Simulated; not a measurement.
# LiF (Fm-3m): Be_Li, q = −1, part 2 of 2

Aim: the structure, spin and electronic states of Be_Li in LiF (Fm-3m) with charge −1. The model is a cell of 54 host atoms with 1 Li taken out and 1 Be put in.

Plane-wave PAW DFT, PBEsol; relaxation and single points of a defect supercell at fixed charge in a uniform background.

So far: Starting point; Geometry, PBEsol.

### Step 3. Levels and charges at this geometry

Level of this step: plane-wave PAW DFT, PBEsol; single point of a charged defect supercell on the structure relaxed with PBEsol; PAW set soft_1.

Defect states can disperse in a cell of this size, so the energy is taken again at a 2×2×2 shifted mesh, on the relaxed structure. This run also reports how far each state near the gap is spread.

The sampling is now a 2×2×2 shifted mesh.

qm1.point/input.yaml reads:

```yaml
crystal:
  checkpoint: "../qm1.relax.run"
  host: checkpoint
total_charge: -1
basis:
  ecutwfc: 420
  xc_grid: 2
hamiltonian:
  xc: pbesol
  pseudopotentials: { kind: paw, paw: { folder: soft_1 }, xc_functional: pbe }
kpoints:
  mp_grid: { grid: [2, 2, 2], shift: [0.5, 0.5, 0.5] }
scf:
  occupations: { method: fermi_dirac, width: 0.01 }
  max_iter: 100
output:
  forces: true
  eigenvalues: true
  charged_corrections:
    epsilon: 2.09
    static_epsilon: 9.46
    defect_position: [0.666667, 0.666667, 0.333333]
  eigenstates: { localisation: true }
  populations: true
  band_densities: [{ bands: [v1, v1] }, { bands: [c1, c1] }]
  write_density: true
  write_potential: true
  volumetric_format: npy
checkpoint:
  read: "../qm1.relax.run"
  write: "../qm1.point.run"
  compress: false
  write_wavefunctions: false
  write_every: 100000
```

Run with:

```console
$ dft run input.yaml --threads 4 --pin off --max-ram 7536MiB --backend cpu --events-out ev --progress --plain --runs-dir out
```

Numbers of over 12 decimals in the logs are rounded to 6 here.

The program printed:

```text
[...]
crystal.checkpoint: the structure is that of <dir>, a `relax` run, at its step 10: its result, under pbesol at a charge of -1 e; 54 atoms read, 0 with a starting moment; crystal.structure_sha256 for this input is
[...]
Crystal: 54 atoms, lattice volume = 434.138 Å³
Basis set: ecut = 420 eV, 8441 PW (Γ), exchange–correlation on 120×120×120 points (8 copies of the dense FFT grid, shifted against one another)
Bands: 189, of which v1, the nominal top of the filled ones, is band 135 counted from 1 (134 counted from 0)
Symmetry: 1 space group operations
[...]
k-points: 4 of 8 (time reversal used)
[...]
Stability of the state it starts from, as read at its close in the unpolarized treatment: not read negative (Ritz values of 1 − χ₀K, real part plus size of imaginary part, from 1.0 to 1.3, by its mixing steps under no symmetry)
[...]
iter 1 solved again at ethr=1.96e-6 eV; its pass at ethr=3.10e-3 eV (dr2=5.28e-3 eV) is discarded
[...]
SCF iter   6: F=-27050.807804 eV  HF=-27050.807804 eV  |F-HF|=1.72e-8  |Δ(HF+E_count)|=   3.68e-7  Δρ=4.98e-6  dr2=7.52e-8  ethr=3.70e-11  ⟨swp⟩=15.2  Hψ=5464  notcnv=0
SCF 1 converged in 6 iterations: F = -27050.807804 eV  dr2 = 7.52e-8
[...]
SCF converged after 6 iterations
Free energy (F): -27050.807804 eV
[...]
Internal energy: -27050.807804 eV  (E = F + TS)
E sigma→0 (E₀):  -27050.807804 eV
Fermi energy:    9.369646 eV
[...]
--- Forces (eV/Å), atoms counted from 1 ---
  atom   1  Li     0.00192557     0.00367631    -0.00467689
  atom   2  F      0.00999307     0.01236173     0.00462440
  [... 25 atoms left out ...]
  atom  28  F      0.01122542     0.00727789    -0.06967806
  [... 3 atoms left out ...]
  atom  32  F      0.01198129    -0.06663360     0.00680079
  atom  33  Li    -0.00494211     0.02261884     0.02221627
  atom  34  F      0.06617793     0.01416911     0.01705669
  [... 9 atoms left out ...]
  atom  44  F     -0.06954064     0.00781844     0.00619149
  atom  45  Li     0.01997826    -0.00148609     0.02185176
  atom  46  F      0.01695230     0.06593196     0.01760511
  [... 2 atoms left out ...]
  atom  49  Li     0.02230422     0.02369385    -0.00198956
  atom  50  F      0.01417844     0.01538338     0.06385392
  atom  51  Be    -0.06719678    -0.06553202    -0.06050165
  [... 3 atoms left out ...]
  max |Σ_I F_I| component: 6.31e-6 eV/Å
--- Charged-cell corrections in eV (Makov–Payne, q = -1.000 e, ε = 2.090 of the electrons, 9.460 with the ions) ---
[...]
E_corr1          = +1.314032  (monopole, q²α_M/2εL)
  F Makov-Payne    = n/a  (the rows are of the electrons' constant alone; dft place-levels tells what screens the charge)
[...]
--- Band table (eV) ---
[...]
[... further k-points left out ...]
--- Löwdin populations: 54 sites ---
  site symbol       q [e]
     0     Li      2.2251
     1      F      7.7267
  [... 25 atoms left out ...]
    27      F      7.7433
  [... 3 atoms left out ...]
    31      F      7.7436
    32     Li      2.3022
    33      F      7.7320
  [... 9 atoms left out ...]
    43      F      7.7439
    44     Li      2.3069
    45      F      7.7323
  [... 2 atoms left out ...]
    48     Li      2.3111
    49      F      7.7328
    50     Be      1.0415
  [... 3 atoms left out ...]
  spilling = 0.007365 (of n_electrons = 270.000000)
--- Band densities, each state counted as filled ---
  window                                       electrons  max residual (eV)  cut levels
  bands: [v1, v1]                               2.000000             2.3e-9           0
  bands: [c1, c1]                               2.000000             9.6e-5           0
```

The job ended after 25 s (4 threads of Arm Neoverse V1, shared host; peak memory 1.7 GiB).

Under PBEsol at a 2×2×2 shifted mesh the largest force component on this structure is 0.07 eV/Å.

From eigenstates.tsv, first k-point; energies on the run's zero. The participation number counts the atoms that a state is spread over, of 54; bands count from 0.

```
spin  band  energy (eV)  occupation  participation  largest share on  share
both   129        1.001        2.00           10.4               F28   0.19
both   130        1.017        2.00            7.9               F44   0.28
both   131        1.178        2.00           10.1               F28   0.15
both   132        1.337        2.00            6.6               F28   0.27
both   133        1.345        2.00            6.1               F44   0.24
both   134        8.268        2.00            5.8              Be51   0.39
both   135       10.392        0.00           46.6              Be51   0.04
both   136       11.070        0.00           16.9              Be51   0.17
both   137       11.076        0.00           16.8              Be51   0.17
both   138       11.151        0.00           48.9               F26   0.04
both   139       11.693        0.00           40.1               F26   0.05
```

Under PBEsol at the first k-point of a 2×2×2 shifted mesh, the highest filled state is spread over 6 of 54 atoms, and the lowest empty one, 2.12 eV above it, is spread over 47 of 54 atoms.

Valence electrons by atom (Löwdin), nearest atoms first, with the excess over far atoms of the same element, which can also hold differences between inequivalent host sites (the log counts sites from 0):

```
atom  distance from the centre (Å)  electrons  excess
Be51                          0.49      1.041       -
 F34                          1.99      7.732   0.007
 F46                          2.00      7.732   0.007
 F50                          2.00      7.733   0.008
 F28                          2.44      7.743   0.018
 F32                          2.45      7.744   0.019
 F44                          2.45      7.744   0.019
Li49                          2.46      2.311   0.086
```

Smooth density of the highest filled band in the ac plane at fractional y = 0.667, through the centre, with atoms of Li and Be within 0.45 Å of it.

Values in Å⁻³, 13 rows by 16 columns, each cell a mean:
```
0.00 0.00 0.00 0.00 0.00 0.00 0.00 0.00 0.00 0.00 0.00 0.00 0.00 0.00 0.00 0.00
0.00 0.00 0.00 0.00 0.00 0.00 0.00 0.00 0.00 0.00 0.00 0.00 0.00 0.00 0.00 0.00
0.00 0.00 0.00 0.00 0.00 0.00 0.00 0.00 0.00 0.00 0.00 0.00 0.00 0.00 0.00 0.00
0.00 0.00 0.00 0.00 0.00 0.00 0.00 0.00 0.00 0.00 0.00 0.00 0.00 0.00 0.00 0.00
0.00 0.00 0.00 0.00 0.00 0.00 0.00 0.00 0.00 0.00 0.00 0.00 0.00 0.00 0.00 0.00
0.00 0.00 0.00 0.00 0.00 0.00 0.01 0.02 0.01 0.01 0.00 0.00 0.00 0.00 0.00 0.00
0.00 0.00 0.00 0.00 0.00 0.00 0.01 0.03 0.05 0.05 0.01 0.00 0.00 0.00 0.00 0.00
0.00 0.00 0.00 0.00 0.00 0.00 0.01 0.04 0.10 0.16 0.10 0.02 0.00 0.00 0.00 0.00
0.00 0.00 0.00 0.00 0.00 0.01 0.01 0.03 0.09 0.19 0.27 0.13 0.03 0.01 0.00 0.00
0.00 0.00 0.00 0.00 0.00 0.00 0.00 0.01 0.04 0.10 0.19 0.23 0.13 0.03 0.01 0.00
0.00 0.00 0.00 0.00 0.00 0.00 0.00 0.00 0.01 0.03 0.07 0.10 0.09 0.05 0.02 0.01
0.00 0.00 0.00 0.00 0.00 0.00 0.00 0.00 0.00 0.00 0.02 0.03 0.03 0.03 0.02 0.01
0.00 0.00 0.00 0.00 0.00 0.00 0.00 0.00 0.00 0.00 0.01 0.01 0.01 0.01 0.01 0.00
```
Columns run along a (8.5 Å), rows up along c (8.5 Å). Atoms in or near the plane, at fractional coordinates: Li at (0.00, 0.00), Li at (0.02, 0.34), Li at (0.00, 0.67), Li at (0.34, 0.00), Li at (0.37, 0.34), Li at (0.34, 0.67), Li at (0.67, 0.04), Be at (0.69, 0.36), Li at (0.67, 0.69).

Smooth density of the lowest empty band in the ac plane at fractional y = 0.667, through the centre, with atoms of Li and Be within 0.45 Å of it.

Values in units of 1e-2 Å⁻³, 13 rows by 16 columns, each cell a mean:
```
0.4 0.4 0.7 0.7 0.6 0.4 0.2 0.2 0.3 0.4 0.4 0.4 0.4 0.4 0.3 0.2
0.3 0.4 0.5 0.5 0.6 0.7 0.5 0.4 0.3 0.3 0.4 0.5 0.5 0.4 0.3 0.3
0.4 0.4 0.4 0.5 0.6 0.8 0.7 0.5 0.4 0.3 0.2 0.3 0.4 0.4 0.4 0.3
0.3 0.3 0.4 0.3 0.2 0.5 0.8 0.7 0.6 0.3 0.3 0.2 0.3 0.3 0.2 0.2
0.4 0.2 0.3 0.3 0.2 0.7 0.5 0.9 0.7 0.5 0.2 0.2 0.2 0.3 0.2 0.2
0.2 0.3 0.4 0.3 0.3 0.4 0.7 1.1 0.9 0.7 0.4 0.2 0.3 0.3 0.3 0.2
0.3 0.4 0.4 0.4 0.4 0.5 0.8 1.2 1.4 1.5 1.1 0.5 0.3 0.3 0.3 0.3
0.2 0.3 0.4 0.5 0.4 0.3 0.5 0.9 1.4 1.9 2.0 1.1 0.6 0.3 0.2 0.2
0.4 0.1 0.3 0.4 0.4 0.3 0.5 0.5 0.8 1.2 1.5 1.5 1.6 0.8 0.4 0.2
0.4 0.2 0.3 0.3 0.4 0.3 0.2 0.2 0.4 0.6 1.0 1.7 2.0 1.3 0.7 0.5
0.7 0.5 0.4 0.3 0.3 0.3 0.2 0.1 0.1 0.3 0.6 1.1 1.5 1.4 1.0 0.8
0.9 0.7 0.5 0.4 0.2 0.1 0.2 0.2 0.1 0.1 0.4 0.6 1.0 1.2 1.1 0.8
0.6 0.8 0.7 0.6 0.3 0.6 0.2 0.2 0.2 0.2 0.4 0.3 0.5 0.6 0.5 0.5
```
Columns run along a (8.5 Å), rows up along c (8.5 Å). Atoms in or near the plane, at fractional coordinates: Li at (0.00, 0.00), Li at (0.02, 0.34), Li at (0.00, 0.67), Li at (0.34, 0.00), Li at (0.37, 0.34), Li at (0.34, 0.67), Li at (0.67, 0.04), Be at (0.69, 0.36), Li at (0.67, 0.69).

Valence density in the ac plane at fractional y = 0.667, through the centre, with atoms of Li and Be within 0.45 Å of it. It is the smooth field of the valence electrons, not physical close to the nuclei.

Values in e/Å³, 13 rows by 16 columns, each cell a mean:
```
2.5 0.3 0.1 0.1 0.2 2.2 1.2 0.1 0.1 0.1 0.1 0.3 0.1 0.1 0.1 0.8
0.1 0.1 0.1 0.1 0.1 0.1 0.1 0.1 0.1 0.1 0.1 0.1 0.1 0.1 0.1 0.1
0.1 0.1 0.1 0.1 0.1 0.1 0.1 0.1 0.1 0.1 0.1 0.1 0.1 0.1 0.1 0.1
1.7 0.1 0.1 0.1 0.9 1.8 0.2 0.1 0.1 0.4 4.0 1.8 0.1 0.1 0.1 2.0
4.6 0.6 0.1 0.1 0.9 4.7 1.3 0.1 0.1 0.1 2.0 2.6 0.2 0.1 0.1 1.7
0.2 0.1 0.1 0.1 0.1 0.2 0.2 0.1 0.1 0.1 0.1 0.1 0.1 0.1 0.1 0.1
0.1 0.1 0.1 0.1 0.1 0.1 0.1 0.1 0.1 0.2 0.2 0.2 0.3 0.2 0.1 0.1
0.9 0.1 0.1 0.1 0.1 1.0 0.5 0.1 0.1 0.2 0.2 0.2 0.3 0.3 0.1 0.6
5.9 1.3 0.1 0.1 0.1 3.3 4.7 0.3 0.1 0.2 0.3 0.2 0.2 0.2 0.1 1.2
0.7 0.5 0.1 0.1 0.1 0.2 0.9 0.2 0.1 0.1 0.2 0.3 0.2 0.2 0.1 0.1
0.1 0.1 0.1 0.1 0.1 0.1 0.1 0.1 0.1 0.1 0.1 0.1 0.1 0.1 0.1 0.1
0.1 0.1 0.1 0.1 0.2 0.2 0.1 0.1 0.1 0.3 1.9 0.6 0.1 0.1 0.1 0.2
2.7 0.1 0.1 0.1 1.4 5.0 0.8 0.1 0.1 0.2 4.1 3.6 0.2 0.1 0.2 3.2
```
Columns run along a (8.5 Å), rows up along c (8.5 Å). Atoms in or near the plane, at fractional coordinates: Li at (0.00, 0.00), Li at (0.02, 0.34), Li at (0.00, 0.67), Li at (0.34, 0.00), Li at (0.37, 0.34), Li at (0.34, 0.67), Li at (0.67, 0.04), Be at (0.69, 0.36), Li at (0.67, 0.69).

From the caveats of place-levels on the PBEsol run of this state at a 2×2×2 shifted mesh, each cut to its opening words:

- charge −1: its alignment with the host at atomic sites is doubtful: the cell is too small to show whether the defect's potential has decayed: take a larger one
- charge −1: the far atoms show a dipole or second moment of the defect's charge, for which the correction takes or leaves out 0.155 eV: further moments aren't read, and [...]

### Step 4. Results

```json
{
 "charge": "−1",
 "total moment": "none, the run has no spin polarisation",
 "energy gained in the first finished relaxation of this state as set up": "1.99 eV, from the randomly displaced start",
 "largest displacement from the ideal sites": "0.49 Å",
 "neighbours of Be51": "F 1.71, F 1.71, F 1.71, Li 2.62, Li 2.63, Li 2.63 Å",
 "correction by place-levels, image charge and alignment (PBEsol)": "0.25 eV",
 "move of Be51 off its site": "0.49 Å",
 "highest filled state at the first k-point": "spread over 6 of 54 atoms",
 "lowest empty state at the first k-point": "2.12 eV above it, spread over 47 of 54 atoms"
}
```

**Reading.** At charge −1 the cell relaxes by 1.99 eV from its start (a figure that depends in part on that start) in its first finished relaxation; after the last one (PBEsol) atoms stand up to 0.49 Å from the ideal sites; at the first k-point the highest filled state is spread over 6 of 54 atoms and the lowest empty one lies 2.12 eV above it. place-levels (PBEsol) holds charge −1 at 0 μB, and puts (0/−1) at 8.15 eV above the valence top, with a gap of 9.06 eV. The energy fell by 1.987 eV from the randomly displaced start; against the sites as typed, Be51 ends farthest off, by 0.49 Å, once the mean shift is taken out. Against a neutral run at the same places, place-levels reads the difference in charge as narrow (0.95 Å where it is widest against the cell, wide from 1.20 Å); the carrier so read can be that of either run. Keep in mind: the images are only 8.5 Å apart; PBEsol makes the gap too small and tends to spread out bound carriers.

[Logs are printed without paths, hosts, clocks, repeated set-up lines and the standing remarks that a program may print on its own settings, such as how far it seeks lower states.]

[Hosts, paths, dates, database ids (printed as entryN), source tags and the programs' standing remarks are cut or masked in the printed files.]

[A defect's name tells the site on which it was built; relaxed atoms can leave that site.]

[For some hosts the program warned that the k-mesh of the response run may be too coarse for force constants and the static dielectric constant; such warnings are not shown here.]
